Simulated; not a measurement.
# GeS: what the settings do to the optical spectrum, part 2 of 2

Settings are changed, step by step, from a base run on GeS.

DFT, PBEsol, plane-wave PAW, default files, scalar-relativistic, independent-particle optical response without local fields.

So far. Step 6 (Scissors of 1.6 eV): ε∞ goes from 14.9 to 10.6, the least direct gap goes from 1.05 to 2.65 eV, the onset goes from 1.45 to 3.02 eV and the main peak goes from 3.98 to 5.58 eV, at about the same cost.

## 7. Scissors of 2 eV

File input.yaml:

```yaml
crystal:
  lattice:
    - [10.481, 0.0, 0.0]
    - [0.0, 3.646, 0.0]
    - [0.0, 0.0, 4.299]
  atoms:
    - { symbol: Ge, position: [0.8779, 0.75, 0.8723] }
    - { symbol: Ge, position: [0.6221, 0.25, 0.3723] }
    - { symbol: Ge, position: [0.3779, 0.75, 0.6277] }
    - { symbol: Ge, position: [0.1221, 0.25, 0.1277] }
    - { symbol: S, position: [0.1505, 0.75, 0.4977] }
    - { symbol: S, position: [0.3495, 0.25, 0.9977] }
    - { symbol: S, position: [0.6505, 0.75, 0.0023] }
    - { symbol: S, position: [0.8495, 0.25, 0.5023] }
kpoints:
  mp_grid: { grid: [3, 7, 6] }
scf:
  occupations: { method: fixed }
hamiltonian:
  xc: pbesol
  pseudopotentials: { kind: paw }
output:
  optics:
    e_range: [0, 14]
    de: 0.05
    sigma: 0.1
    scissors: 2.0
    nscf_kmesh: { grid: [2, 6, 6] }
    bands: { spectra_wanted_up_to: 14 }
```

Command:

```bash
dft run input.yaml --threads 4 --pin off --max-ram 8192MiB --backend cpu --events-out ev --progress --plain --runs-dir out
```

Numbers of over 12 decimals in the logs are rounded to 6 here.

Log:

```text
[...]
Crystal: 8 atoms, lattice volume = 164.281 Å³
Basis set: ecut = 420 eV, 3225 PW (Γ)
Bands: 48, of which v1, the nominal top of the filled ones, is band 40 counted from 1 (39 counted from 0)
[...]
k-points: 32 of 126
[...]
SCF 1 converged in 9 iterations: F = -20555.980286 eV  dr2 = 5.91e-12
[...]
SCF converged after 9 iterations
Free energy (F): -20555.980286 eV
[...]
Fermi energy:    7.464202 eV
[...]
(head of the table of spectra)
# eps_inf(xx yy zz) = 9.989567 10.099897 9.609265
# eps_inf_bands = all
# eps_inf_summed_bands(xx yy zz) = 9.939695 10.051200 9.559871
# eps_inf_completed(xx yy zz) = 9.989567 10.099897 9.609265
# k_sum = mesh_cells
# eps2_relative_error = 0.0008
# eps_inf_relative_error = 0.0039
# f_sum_n_eff(xx yy zz) = 37.410316 37.557154 37.449828 of n_electrons = 80.000000
# f_sum_n_eff_momentum_only(xx yy zz) = 43.221970 43.436438 43.295416
# n_bands = 87
# n_bands_set_by = photon_energy
# valid_up_to_ev = 19.924676
# evaluated_top_ev = 47.300000
# all_electron_strengths = true
# band_completion = completed
# lanczos_steps = 6
# wanted_up_to_ev = 14.000000
# change_inside_cells = 0.0001 (estimated)
```

Elapsed: 2 min, on 4 threads of Intel Xeon at 2.50GHz (Skylake/Cascade Lake), shared host; peak memory 2 GiB.

This step gave:

```
electronic dielectric constant ε∞, mean over x, y and z (by symmetry where fewer were run)                                                          : 9.900
absorption onset, first axis (α over 10⁴ cm⁻¹, or the direct gap if that lies higher)                                                               : 3.411 eV
main peak of Im epsilon, first axis                                                                                                                 : 5.980 eV
photocurrent from vertical transitions in a film 500 nm thick on a perfect mirror (two passes), AM1.5G, no front reflection, all carriers collected : 0.5775 mA/cm²
least direct gap on the mesh                                                                                                                        : 3.053 eV
bands summed                                                                                                                                        : 87
spectra valid up to                                                                                                                                 : 19.92 eV
electrons in the f-sum                                                                                                                              : 37.41
```

The Im ε, E ∥ x has structure finer than the step of the table below, so its rows give means over 0.5 eV, whole bins alone (the curve runs from 0 to 14 eV). Peaks (eV: height): base run 2.25: 19.9, 4.00: 23.8; scissors of 2 eV 4.25: 19.9, 6.00: 23.8.

The runs together, line E ∥ x. The Im ε, E ∥ x by photon energy; means over each step:

| photon energy (eV) | base run | scissors of 2 eV |
| --- | --- | --- |
| 1.0 | 0.00124 | 0 |
| 1.5 | 3.24 | 0 |
| 2.0 | 15.1 | 0 |
| 2.5 | 16.7 | 0 |
| 3.0 | 13.5 | 0.00124 |
| 3.5 | 13.5 | 3.24 |
| 4.0 | 21.2 | 15.1 |
| 4.5 | 15.1 | 16.7 |
| 5.0 | 13.8 | 13.5 |
| 5.5 | 12.4 | 13.5 |
| 6.0 | 8.43 | 21.2 |
| 6.5 | 5.71 | 15.1 |
| 7.0 | 4.51 | 13.8 |
| 7.5 | 4.19 | 12.4 |
| 8.0 | 3.57 | 8.43 |
| 8.5 | 3.06 | 5.71 |
| 9.0 | 2.88 | 4.51 |
| 9.5 | 3.07 | 4.19 |
| 10.0 | 2.97 | 3.57 |
| 10.5 | 2.12 | 3.06 |
| 11.0 | 1.61 | 2.88 |
| 11.5 | 1.39 | 3.07 |
| 12.0 | 1.19 | 2.97 |
| 12.5 | 0.965 | 2.12 |
| 13.0 | 0.746 | 1.61 |
| 13.5 | 0.639 | 1.39 |

ε∞ goes from 14.9 to 9.90, the least direct gap goes from 1.05 to 3.05 eV, the onset goes from 1.45 to 3.41 eV and the main peak goes from 3.98 to 5.98 eV, at about the same cost.

## 8. Cost and result

Times are for 4 threads of Intel Xeon at 2.50GHz (Skylake/Cascade Lake), shared host. The runs compared:

| no. | run | least direct gap on the mesh (eV) | absorption onset, first axis (α over 10⁴ cm⁻¹, or the direct gap if that lies higher) (eV) | electronic dielectric constant ε∞, mean over x, y and z (by symmetry where fewer were run) | main peak of Im epsilon, first axis (eV) | time | memory (GiB) |
| --- | --- | --- | --- | --- | --- | --- | --- |
| 1 | spectrum | 1.053 | 1.454 | 14.92 | 3.980 | 2.2 min | 2.1 |
| 2 | scissors of 0.4 eV | 1.453 | 1.841 | 13.44 | 4.380 | 2 min | 2.0 |
| 3 | scissors of 0.8 eV | 1.853 | 2.230 | 12.29 | 4.780 | 1.9 min | 2.1 |
| 4 | scissors of 1.2 eV | 2.253 | 2.622 | 11.35 | 5.180 | 2 min | 2.1 |
| 5 | scissors of 1.6 eV | 2.653 | 3.016 | 10.56 | 5.580 | 1.9 min | 2.0 |
| 6 | scissors of 2 eV | 3.053 | 3.411 | 9.900 | 5.980 | 2 min | 2.0 |

## 9. Summary of results

| Quantity | Value |
| --- | --- |
| electronic dielectric constant ε∞, mean over x, y and z (by symmetry where fewer were run) (independent particles) | 14.9 |
| absorption onset, first axis (α over 10⁴ cm⁻¹, or the direct gap if that lies higher) | 1.45 eV |
| main peak of Im epsilon, first axis | 3.98 eV |
| photocurrent from vertical transitions in a film 500 nm thick on a perfect mirror (two passes), AM1.5G, no front reflection, all carriers collected | 30.5 mA/cm² |

In words: ε∞ moves most in “scissors of 2 eV” (-34 %), “scissors of 1.6 eV” (-29 %) and “scissors of 1.2 eV” (-24 %). The absorption coefficient passes 10⁴ cm⁻¹ only at 1.45 eV, 0.40 eV above the least direct gap: the lowest transitions are weak or forbidden for this polarisation, or few states take part. Across the runs of step 8 the least direct gap on the mesh runs from 1.05 eV (spectrum) to 3.05 eV (scissors of 2 eV). Excitons and phonon-assisted transitions are missing, and so are local fields; PBEsol gaps are as a rule too small, which pulls the onset down and ε∞ up. In the base run ε includes the program's bounded estimate of what the bands above those summed add.

[Logs are printed without paths, hosts, clocks, repeated set-up lines and the standing remarks that a program may print on its own settings, such as how far it seeks lower states.]

[Hosts, paths, dates, database ids (printed as entryN), source tags and the programs' standing remarks are cut or masked in the printed files.]
